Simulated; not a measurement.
# T-ZrS2: band edges from 1 to 3 sheets (PBEsol)

How do the band edges of T-ZrS2 move as sheets are stacked?

All values are computed: unnamed code, PBEsol, plane waves, scalar-relativistic unless marked; slabs or sheets with vacuum, the vacuum level from the planar mean of the electrostatic potential.

```
sheets  ionisation potential (eV)  affinity (eV)  gap (eV)                              gap on the path
     1                       6.38           5.33      1.05                        indirect, from Γ to M
     2                       6.36           5.39      0.97                        indirect, from Γ to M
     3                       6.27           5.42      0.85  indirect, from a point between K and Γ to M
```

From 1 to 3 sheets the gap goes from 1.05 to 0.85 eV: the valence top moves up by 0.11 eV and the conduction bottom down by 0.09 eV. Both edges share the change. Levels whose orbitals reach out of the sheet split into bonding and antibonding partners across the gap between sheets, and the partner nearer the gap forms the new edge.

Kohn–Sham gaps are too small, and the added screening by further sheets, which shifts true quasiparticle edges, is missing.

Wall times in the study that this comes from, which may hold more runs than are used here (ZrS2, cutoff 420 eV), on shared hosts:

| run | level | atoms | k-mesh | hardware | wall time |
| --- | --- | --- | --- | --- | --- |
| relaxation of atoms | PBEsol+D3(BJ) | 3 | 6×6×1 | 4 threads of Arm Neoverse V2 | 1.9 s |
| SCF, states at listed k-points, fields at the nuclei and DOS | PBEsol | 3 | 12×12×1 | 4 threads of Arm Neoverse V2 | 4.7 s |
| relaxation of atoms | PBEsol+D3(BJ) | 6 | 6×6×1 | 4 threads of Intel Xeon 6975P-C (Granite Rapids) | 3.5 s |
| SCF, states at listed k-points, fields at the nuclei and DOS | PBEsol | 6 | 12×12×1 | 4 threads of Intel Xeon 6975P-C (Granite Rapids) | 8.9 s |
| relaxation of atoms | PBEsol+D3(BJ) | 9 | 6×6×1 | 4 threads of Intel Xeon 6975P-C (Granite Rapids) | 9.6 s |
| SCF, states at listed k-points, fields at the nuclei and DOS | PBEsol | 9 | 12×12×1 | 4 threads of Intel Xeon 6975P-C (Granite Rapids) | 16 s |

[Logs are printed without paths, hosts, clocks, repeated set-up lines and the standing remarks that a program may print on its own settings, such as how far it seeks lower states.]
